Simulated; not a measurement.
# The vacancy V_O in Al2O3 (R-3c) at charge 0, part 2 of 2

Aim: the structure, spin and electronic states of V_O in Al2O3 (R-3c) with charge 0. The model is a cell of 80 host atoms with 1 O taken out.

Plane-wave PAW DFT, PBEsol and r2SCAN; relaxation and single points of a defect supercell.

So far: The structure; Relaxing the atoms, PBEsol.

## Step 3: Single point on the relaxed structure

Level of this step: plane-wave PAW DFT, PBEsol; single point of a neutral defect supercell on the structure relaxed with PBEsol.

The relaxed structure is kept and the sampling changed to a 2×2×2 shifted mesh. This run also reports how far each state near the gap is spread.

The sampling is now a 2×2×2 shifted mesh.

The input, q0.point/input.yaml:

```yaml
crystal:
  checkpoint: "../q0.relax.run"
  host: checkpoint
basis:
  ecutwfc: 420
  xc_grid: 2
hamiltonian:
  xc: pbesol
kpoints:
  mp_grid: { grid: [2, 2, 2], shift: [0.5, 0.5, 0.5] }
scf:
  occupations: { method: fermi_dirac, width: 0.01 }
  max_iter: 80
output:
  forces: true
  eigenvalues: true
  charged_corrections:
    epsilon: [3.3, 3.3, 3.26]
    static_epsilon: [9.72, 9.72, 11.81]
    defect_position: [0.625, 0.278073, 0.471927]
  eigenstates: { localisation: true }
  populations: true
  band_densities: [{ bands: [v1, v1] }, { bands: [c1, c1] }]
  write_density: true
  write_potential: true
  volumetric_format: npy
checkpoint:
  read: "../q0.relax.run"
  write: "../q0.point.run"
  compress: false
  write_wavefunctions: false
  write_every: 100000
```

Started as:

```console
$ dft run input.yaml --threads 8 --pin off --max-ram 22609MiB --backend cpu --events-out ev --progress --plain --runs-dir out
```

Numbers of over 12 decimals in the logs are rounded to 6 here.

The log of the run:

```text
[...]
Warning: at least one further symmetry operation maps every atom of the structure, as the run holds it, onto an atom to within 2.73e-5 (fractional), and is not used: no operation is sought that the atoms, as the run holds them, miss by more than 2.00e-5, [...]
crystal.checkpoint: the structure is that of <dir>, a `relax` run, at its step 5: its result, under pbesol at a charge of 0 e; 79 atoms read, 0 with a starting moment; crystal.structure_sha256 for this input is
[...]
Crystal: 79 atoms, lattice volume = 684.980 Å³
Basis set: ecut = 420 eV, 13367 PW (Γ), exchange–correlation on 144×144×144 points (8 copies of the dense FFT grid, shifted against one another)
Bands: 268, of which v1, the nominal top of the filled ones, is band 189 counted from 1 (188 counted from 0)
Symmetry: 1 space group operations
[...]
k-points: 4 of 8 (time reversal used)
[...]
iter 1 solved again at ethr=4.74e-7 eV; its pass at ethr=3.10e-3 eV (dr2=1.79e-3 eV) is discarded
[...]
SCF iter   6: F=-43265.577688 eV  HF=-43265.577688 eV  |F-HF|=1.64e-9  |Δ(HF+E_count)|=   9.55e-8  Δρ=1.69e-6  dr2=1.60e-8  ethr=2.65e-11  ⟨swp⟩=13.0  Hψ=7948  notcnv=0
SCF 1 converged in 6 iterations: F = -43265.577688 eV  dr2 = 1.60e-8
[...]
SCF converged after 6 iterations
Free energy (F): -43265.577688 eV
[...]
Internal energy: -43265.577688 eV  (E = F + TS)
E sigma→0 (E₀):  -43265.577688 eV
Fermi energy:    11.887600 eV
[...]
--- Forces (eV/Å), atoms counted from 1 ---
  atom   1  Al     0.00296322     0.00088546     0.01156498
  atom   2  Al     0.04217364    -0.00175111     0.02500807
  [... 13 atoms left out ...]
  atom  16  O     -0.00658143    -0.03349604    -0.01151013
  [... 1 atom left out ...]
  atom  18  O     -0.01124404    -0.00016778    -0.00745634
  [... 22 atoms left out ...]
  atom  41  Al    -0.01818104    -0.03963802    -0.02408258
  [... 3 atoms left out ...]
  atom  45  O      0.01037225     0.00155921    -0.00779522
  [... 6 atoms left out ...]
  atom  52  Al    -0.02098157     0.02944162     0.03532527
  atom  53  Al    -0.01389806     0.03590409    -0.03666153
  [... 2 atoms left out ...]
  atom  56  O     -0.00664372    -0.00827090     0.00788929
  atom  57  O      0.00531997     0.01030548     0.00759334
  [... 21 atoms left out ...]
  atom  79  O      0.03250085    -0.01208368     0.01166244
  max |Σ_I F_I| component: 3.23e-6 eV/Å
--- Band table (eV) ---
[...]
[... further k-points left out ...]
--- Löwdin populations: 79 sites ---
  site symbol       q [e]
     0     Al      1.7389
     1     Al      1.9819
  [... 13 atoms left out ...]
    15      O      6.7772
  [... 1 atom left out ...]
    17      O      6.7776
  [... 22 atoms left out ...]
    40     Al      1.9818
  [... 3 atoms left out ...]
    44      O      6.7798
  [... 6 atoms left out ...]
    51     Al      1.8562
    52     Al      1.8561
  [... 2 atoms left out ...]
    55      O      6.7798
    56      O      6.7776
  [... 21 atoms left out ...]
    78      O      6.7772
  spilling = 0.008199 (of n_electrons = 378.000000)
--- Band densities, each state counted as filled ---
  window                                       electrons  max residual (eV)  cut levels
  bands: [v1, v1]                               2.000000             1.3e-9           0
  bands: [c1, c1]                               2.000000             1.1e-4           0
```

Elapsed: 36 s, on 8 threads of Arm Neoverse V2, shared host; peak memory 3.6 GiB.

Reading the cycles: dr2 is the Hartree energy of the density residual (eV), the measure of convergence; HF is the Harris–Foulkes estimate of the energy, which meets the free energy F at convergence.

Under PBEsol at a 2×2×2 shifted mesh the largest force component on this structure is 0.04 eV/Å.

From eigenstates.tsv, first k-point; energies on the run's zero. The participation number counts the atoms that a state is spread over, of 79; bands count from 0.

| spin | band | energy (eV) | occupation | participation | largest share on | share |
| --- | --- | --- | --- | --- | --- | --- |
| both | 183 | 7.172 | 2.00 | 43.1 | O27 | 0.04 |
| both | 184 | 7.174 | 2.00 | 40.9 | O46 | 0.05 |
| both | 185 | 7.200 | 2.00 | 38.7 | O25 | 0.06 |
| both | 186 | 7.342 | 2.00 | 44.7 | O9 | 0.04 |
| both | 187 | 7.371 | 2.00 | 46.1 | O25 | 0.04 |
| both | 188 | 9.783 | 2.00 | 9.5 | Al2 | 0.20 |
| both | 189 | 13.886 | 0.00 | 73.4 | Al2 | 0.03 |
| both | 190 | 14.561 | 0.00 | 13.0 | Al41 | 0.17 |
| both | 191 | 14.690 | 0.00 | 11.9 | Al2 | 0.13 |
| both | 192 | 15.008 | 0.00 | 22.6 | Al2 | 0.11 |
| both | 193 | 15.582 | 0.00 | 60.8 | Al52 | 0.05 |

Under PBEsol at the first k-point of a 2×2×2 shifted mesh, the highest filled state is spread over 9 of 79 atoms, and the lowest empty one, 4.10 eV above it, is spread over 73 of 79 atoms.

Valence electrons by atom (Löwdin), nearest atoms first, with the excess over far atoms of the same element, which can also hold differences between inequivalent host sites (the log counts sites from 0):

| atom | distance from the centre (Å) | electrons | excess |
| --- | --- | --- | --- |
| Al41 | 1.76 | 1.982 | 0.245 |
| Al2 | 1.77 | 1.982 | 0.246 |
| Al53 | 1.98 | 1.856 | 0.120 |
| Al52 | 1.99 | 1.856 | 0.120 |
| O79 | 2.51 | 6.777 | -0.001 |
| O16 | 2.51 | 6.777 | -0.001 |
| O57 | 2.61 | 6.778 | -0.001 |
| O18 | 2.62 | 6.778 | -0.001 |

Smooth density of the highest filled band in the ac plane at fractional y = 0.278, through the centre, with atoms of Al and O within 0.45 Å of it.

Values in Å⁻³, 13 rows by 16 columns, each cell a mean:
```
0.00 0.00 0.00 0.00 0.00 0.00 0.00 0.00 0.00 0.00 0.00 0.00 0.00 0.00 0.00 0.00
0.00 0.00 0.00 0.00 0.00 0.00 0.00 0.00 0.00 0.00 0.00 0.00 0.00 0.00 0.00 0.00
0.00 0.00 0.00 0.00 0.00 0.00 0.00 0.00 0.00 0.00 0.00 0.00 0.00 0.00 0.00 0.00
0.00 0.00 0.00 0.00 0.00 0.00 0.00 0.00 0.00 0.00 0.00 0.00 0.00 0.00 0.00 0.00
0.00 0.00 0.00 0.00 0.00 0.00 0.00 0.01 0.02 0.02 0.01 0.00 0.00 0.00 0.00 0.00
0.00 0.00 0.00 0.00 0.00 0.01 0.01 0.03 0.08 0.10 0.08 0.02 0.00 0.00 0.01 0.00
0.00 0.01 0.01 0.00 0.00 0.01 0.03 0.02 0.11 0.17 0.17 0.11 0.02 0.02 0.01 0.00
0.00 0.00 0.00 0.00 0.00 0.00 0.00 0.00 0.03 0.11 0.16 0.17 0.07 0.01 0.00 0.00
0.00 0.00 0.00 0.00 0.00 0.00 0.00 0.00 0.00 0.01 0.04 0.08 0.06 0.01 0.00 0.00
0.00 0.00 0.00 0.00 0.00 0.00 0.00 0.00 0.00 0.00 0.00 0.01 0.01 0.00 0.00 0.00
0.00 0.00 0.00 0.00 0.00 0.00 0.00 0.00 0.00 0.00 0.00 0.00 0.00 0.00 0.00 0.00
0.00 0.00 0.00 0.00 0.00 0.00 0.00 0.00 0.00 0.00 0.00 0.00 0.00 0.00 0.00 0.00
0.00 0.00 0.00 0.00 0.00 0.00 0.00 0.00 0.00 0.00 0.00 0.00 0.00 0.00 0.00 0.00
```
Columns run along a (10.3 Å), rows up along c (10.3 Å). Atoms in or near the plane, at fractional coordinates: Al at (0.32, 0.32), O at (0.37, 0.03), O at (0.12, 0.47), Al at (0.32, 0.82), O at (0.38, 0.53), O at (0.12, 0.97), Al at (0.81, 0.33), O at (0.87, 0.03), Al at (0.82, 0.82), O at (0.87, 0.53), O at (0.62, 0.97).

Smooth density of the lowest empty band in the ac plane at fractional y = 0.278, through the centre, with atoms of Al and O within 0.45 Å of it.

Values in Å⁻³, 13 rows by 16 columns, each cell a mean:
```
0.001 0.007 0.015 0.001 0.001 0.001 0.001 0.001 0.001 0.005 0.011 0.001 0.001 0.001 0.002 0.001
0.001 0.001 0.001 0.001 0.002 0.001 0.001 0.001 0.001 0.001 0.001 0.001 0.001 0.001 0.001 0.001
0.000 0.000 0.001 0.002 0.003 0.002 0.001 0.001 0.001 0.001 0.001 0.001 0.002 0.002 0.002 0.001
0.001 0.001 0.001 0.002 0.002 0.003 0.003 0.002 0.002 0.001 0.001 0.002 0.002 0.002 0.002 0.001
0.001 0.002 0.003 0.003 0.001 0.002 0.008 0.012 0.010 0.009 0.007 0.003 0.001 0.002 0.002 0.002
0.001 0.002 0.003 0.005 0.002 0.009 0.009 0.035 0.032 0.015 0.023 0.017 0.002 0.004 0.004 0.004
0.002 0.014 0.016 0.003 0.004 0.012 0.017 0.023 0.052 0.018 0.014 0.041 0.018 0.014 0.008 0.005
0.003 0.003 0.007 0.002 0.003 0.003 0.001 0.003 0.022 0.019 0.010 0.048 0.049 0.011 0.002 0.001
0.001 0.001 0.001 0.001 0.002 0.002 0.001 0.001 0.002 0.004 0.007 0.028 0.040 0.012 0.005 0.001
0.000 0.000 0.001 0.002 0.003 0.002 0.001 0.001 0.001 0.000 0.002 0.007 0.017 0.013 0.005 0.002
0.001 0.001 0.001 0.002 0.002 0.002 0.001 0.001 0.002 0.002 0.001 0.002 0.003 0.004 0.002 0.001
0.001 0.001 0.002 0.002 0.001 0.001 0.001 0.001 0.001 0.001 0.002 0.002 0.001 0.001 0.001 0.001
0.000 0.005 0.003 0.001 0.000 0.003 0.002 0.001 0.001 0.005 0.002 0.001 0.000 0.004 0.002 0.001
```
Columns run along a (10.3 Å), rows up along c (10.3 Å). Atoms in or near the plane, at fractional coordinates: Al at (0.32, 0.32), O at (0.37, 0.03), O at (0.12, 0.47), Al at (0.32, 0.82), O at (0.38, 0.53), O at (0.12, 0.97), Al at (0.81, 0.33), O at (0.87, 0.03), Al at (0.82, 0.82), O at (0.87, 0.53), O at (0.62, 0.97).

Electrostatic potential energy in the ac plane at fractional y = 0.278, through the centre, with atoms of Al and O within 0.45 Å of it. With pseudopotentials it is smooth inside the atoms' cores, unlike the true potential.

Values in eV, 13 rows by 16 columns, each cell a mean:
```
  7 -11 -25  -2   2  -2  -4   7   7 -12 -25  -2   3  -2  -4   7
 11  12   6   5  -5  -5   0  10  11  11   6   5  -5  -5   0  10
  9  11  13  12   4  -4  -7   5   9  11  13  12   4  -4  -7   5
  7   3   7  12  13   9   5   7   7   3   7  12  13   9   4   7
 10   2  -3   5  12  13  12  12  10   2  -3   5  12  13  12  12
 10   2   3   5   7  -1   8  10  12  11   5   5   7  -2   8  10
  6 -22 -19   5   7 -12 -11   6   8  13  13   9   6 -13 -11   7
  9   4 -13  -2  -4  -3   4   9   9  12  13   6  -5  -3   5  10
 11  12  13  11  -2  -4  -5   7  11  12  13  10  -3  -3  -4   9
  8   7  12  13  10   1  -3   5   7   7  12  13   9   0  -2   7
  9   0   1   9  13  13  11  10   9   1   1   9  13  13  11  11
 11   6  -2   3  10  11  12  12  11   6  -2   3  10  11  12  12
  7 -14  -4   7   6 -17  -3   8   7 -14  -4   7   6 -16  -3   8
```
Columns run along a (10.3 Å; values clipped at the 3rd and 97th percentile), rows up along c (10.3 Å). Atoms in or near the plane, at fractional coordinates: Al at (0.32, 0.32), O at (0.37, 0.03), O at (0.12, 0.47), Al at (0.32, 0.82), O at (0.38, 0.53), O at (0.12, 0.97), Al at (0.81, 0.33), O at (0.87, 0.03), Al at (0.82, 0.82), O at (0.87, 0.53), O at (0.62, 0.97).

## Step 4: Levels and charges at this geometry, r2SCAN

r2SCAN on the same structure is run to see how far the result rests on the functional, though not on the errors that semilocal functionals share; the sampling changes too, to one point at (¼, ¼, ¼), so differences hold both changes. This run also reports how far each state near the gap is spread.

The sampling is now one point at (¼, ¼, ¼).

q0.r2scan/input.yaml, as its differences from q0.point/input.yaml of step 3:

```diff
@@ -4,8 +4,8 @@
 basis:
-  ecutwfc: 420
+  ecutwfc: 500
   xc_grid: 2
 hamiltonian:
-  xc: pbesol
+  xc: r2scan
 kpoints:
-  mp_grid: { grid: [2, 2, 2], shift: [0.5, 0.5, 0.5] }
+  mp_grid: { grid: [1, 1, 1], shift: [0.25, 0.25, 0.25] }
 scf:
@@ -27,4 +27,3 @@
 checkpoint:
-  read: "../q0.relax.run"
-  write: "../q0.point.run"
+  write: "../q0.r2scan.run"
   compress: false
```

The log of the run:

```text
[...]
Crystal: 79 atoms, lattice volume = 684.980 Å³
Basis set: ecut = 500 eV, 17407 PW (Γ), exchange–correlation on 150×150×150 points (8 copies of the dense FFT grid, shifted against one another)
Bands: 268, of which v1, the nominal top of the filled ones, is band 189 counted from 1 (188 counted from 0)
Symmetry: 1 space group operations
[...]
k-points: 1
[...]
SCF iter   1: F=—  HF=-44147.332985 eV  |F-HF|=—  |Δ(HF+E_count)|=         —  Δρ=8.25e-3  dr2=4.54e-1  dr2_τ=4.82e0  ethr=1.77e-3  ⟨swp⟩=7.0  Hψ=1356  notcnv=0  defer=65
[...]
SCF iter   9: F=-44151.358481 eV  HF=-44151.358481 eV  |F-HF|=1.81e-8  |Δ(HF+E_count)|=   1.59e-8  Δρ=2.02e-6  dr2=2.49e-8  dr2_τ=1.81e-9  ethr=2.65e-11  ⟨swp⟩=8.0  Hψ=1376  notcnv=0
SCF 1 converged in 9 iterations: F = -44151.358481 eV  dr2 = 2.49e-8
[...]
SCF converged after 9 iterations
Free energy (F): -44151.358481 eV
[...]
atom  56  O      0.02562032     0.02842734     0.00421990
  atom  57  O     -0.00086909    -0.04073909    -0.02611201
  [... 21 atoms left out ...]
  atom  79  O      0.03015880     0.00277895    -0.00026903
  max |Σ_I F_I| component: 1.26e-3 eV/Å
--- Band table (eV) ---
[...]
--- Löwdin populations: 79 sites ---
  site symbol       q [e]
     0     Al      1.6515
     1     Al      1.9126
  [... 13 atoms left out ...]
    15      O      6.8333
  [... 1 atom left out ...]
    17      O      6.8342
  [... 22 atoms left out ...]
    40     Al      1.9125
  [... 3 atoms left out ...]
    44      O      6.8378
  [... 6 atoms left out ...]
    51     Al      1.7772
    52     Al      1.7771
  [... 2 atoms left out ...]
    55      O      6.8378
    56      O      6.8342
  [... 21 atoms left out ...]
    78      O      6.8333
  spilling = 0.008308 (of n_electrons = 378.000000)
--- Band densities, each state counted as filled ---
  window                                       electrons  max residual (eV)  cut levels
  bands: [v1, v1]                               2.000000             2.2e-9           0
  bands: [c1, c1]                               2.000000             1.0e-4           0
[key lines of the parts left out:]
Fermi energy:    12.121105 eV
```

It took 17 s on 8 threads; peak memory 1.8 GiB.

Under r2SCAN at one point at (¼, ¼, ¼) the largest force component on this structure is 0.09 eV/Å.

Under r2SCAN at one point at (¼, ¼, ¼), the highest filled state is spread over 9 of 79 atoms, and the lowest empty one, 4.87 eV above it, is spread over 66 of 79 atoms.

Smooth density of the highest filled band in the ac plane at fractional y = 0.278, through the centre, with atoms of Al and O within 0.45 Å of it.

Values in Å⁻³, 13 rows by 16 columns, each cell a mean:
```
0.00 0.00 0.00 0.00 0.00 0.00 0.00 0.00 0.00 0.00 0.00 0.00 0.00 0.00 0.00 0.00
0.00 0.00 0.00 0.00 0.00 0.00 0.00 0.00 0.00 0.00 0.00 0.00 0.00 0.00 0.00 0.00
0.00 0.00 0.00 0.00 0.00 0.00 0.00 0.00 0.00 0.00 0.00 0.00 0.00 0.00 0.00 0.00
0.00 0.00 0.00 0.00 0.00 0.00 0.00 0.00 0.00 0.00 0.00 0.00 0.00 0.00 0.00 0.00
0.00 0.00 0.00 0.00 0.00 0.00 0.00 0.01 0.02 0.02 0.01 0.00 0.00 0.00 0.00 0.00
0.00 0.00 0.00 0.00 0.00 0.01 0.01 0.03 0.09 0.11 0.09 0.02 0.00 0.00 0.01 0.00
0.00 0.01 0.01 0.00 0.00 0.01 0.03 0.02 0.12 0.19 0.18 0.11 0.02 0.02 0.01 0.00
0.00 0.00 0.00 0.00 0.00 0.00 0.00 0.00 0.03 0.11 0.17 0.18 0.07 0.00 0.00 0.00
0.00 0.00 0.00 0.00 0.00 0.00 0.00 0.00 0.00 0.01 0.05 0.08 0.06 0.01 0.00 0.00
0.00 0.00 0.00 0.00 0.00 0.00 0.00 0.00 0.00 0.00 0.00 0.01 0.01 0.00 0.00 0.00
0.00 0.00 0.00 0.00 0.00 0.00 0.00 0.00 0.00 0.00 0.00 0.00 0.00 0.00 0.00 0.00
0.00 0.00 0.00 0.00 0.00 0.00 0.00 0.00 0.00 0.00 0.00 0.00 0.00 0.00 0.00 0.00
0.00 0.00 0.00 0.00 0.00 0.00 0.00 0.00 0.00 0.00 0.00 0.00 0.00 0.00 0.00 0.00
```
Columns run along a (10.3 Å), rows up along c (10.3 Å). Atoms in or near the plane, at fractional coordinates: Al at (0.32, 0.32), O at (0.37, 0.03), O at (0.12, 0.47), Al at (0.32, 0.82), O at (0.38, 0.53), O at (0.12, 0.97), Al at (0.81, 0.33), O at (0.87, 0.03), Al at (0.82, 0.82), O at (0.87, 0.53), O at (0.62, 0.97).

## Step 5: Outcome

| Property | Result |
| --- | --- |
| charge | 0 |
| total moment | none, the run has no spin polarisation |
| energy gained in the first finished relaxation of this state as set up | 1.89 eV, from the randomly displaced start |
| largest displacement from the ideal sites (PBEsol) | 0.10 Å |
| atoms nearest to the centre (PBEsol) | Al 1.76, Al 1.77, Al 1.98, Al 1.99, O 2.51, O 2.51 Å |
| highest filled state at the first k-point (PBEsol, 2×2×2 shifted mesh) | spread over 9 of 79 atoms |
| lowest empty state at the first k-point (PBEsol, 2×2×2 shifted mesh) | 4.10 eV above it, spread over 73 of 79 atoms |
| highest filled state at the first k-point (r2SCAN, one point at (¼, ¼, ¼)) | spread over 9 of 79 atoms |
| lowest empty state at the first k-point (r2SCAN, one point at (¼, ¼, ¼)) | 4.87 eV above it, spread over 66 of 79 atoms |

What this shows: At charge 0 the cell relaxes by 1.89 eV from its start (a figure that depends in part on that start) in its first finished relaxation; after the last one (PBEsol) atoms stand up to 0.10 Å from the ideal sites; at the first k-point (PBEsol, 2×2×2 shifted mesh) the highest filled state is spread over 9 of 79 atoms and the lowest empty one lies 4.10 eV above it. place-levels (PBEsol) holds charge 0 at 0 μB, and puts (+1/0) at 2.80 eV and (0/−1) at 6.03 eV (with band filling) above the valence top, with a gap of 6.03 eV. The energy fell by 1.891 eV from the randomly displaced start; against the sites as typed, Al2 ends farthest off, by 0.10 Å, once the mean shift is taken out. Limits (PBEsol results): PBEsol makes the gap too small and tends to spread out bound carriers.

[Logs are printed without paths, hosts, clocks, repeated set-up lines and the standing remarks that a program may print on its own settings, such as how far it seeks lower states.]

[Hosts, paths, dates, database ids (printed as entryN), source tags and the programs' standing remarks are cut or masked in the printed files.]

[A defect's name tells the site on which it was built; relaxed atoms can leave that site.]

[For some hosts the program warned that the k-mesh of the response run may be too coarse for force constants and the static dielectric constant; such warnings are not shown here.]
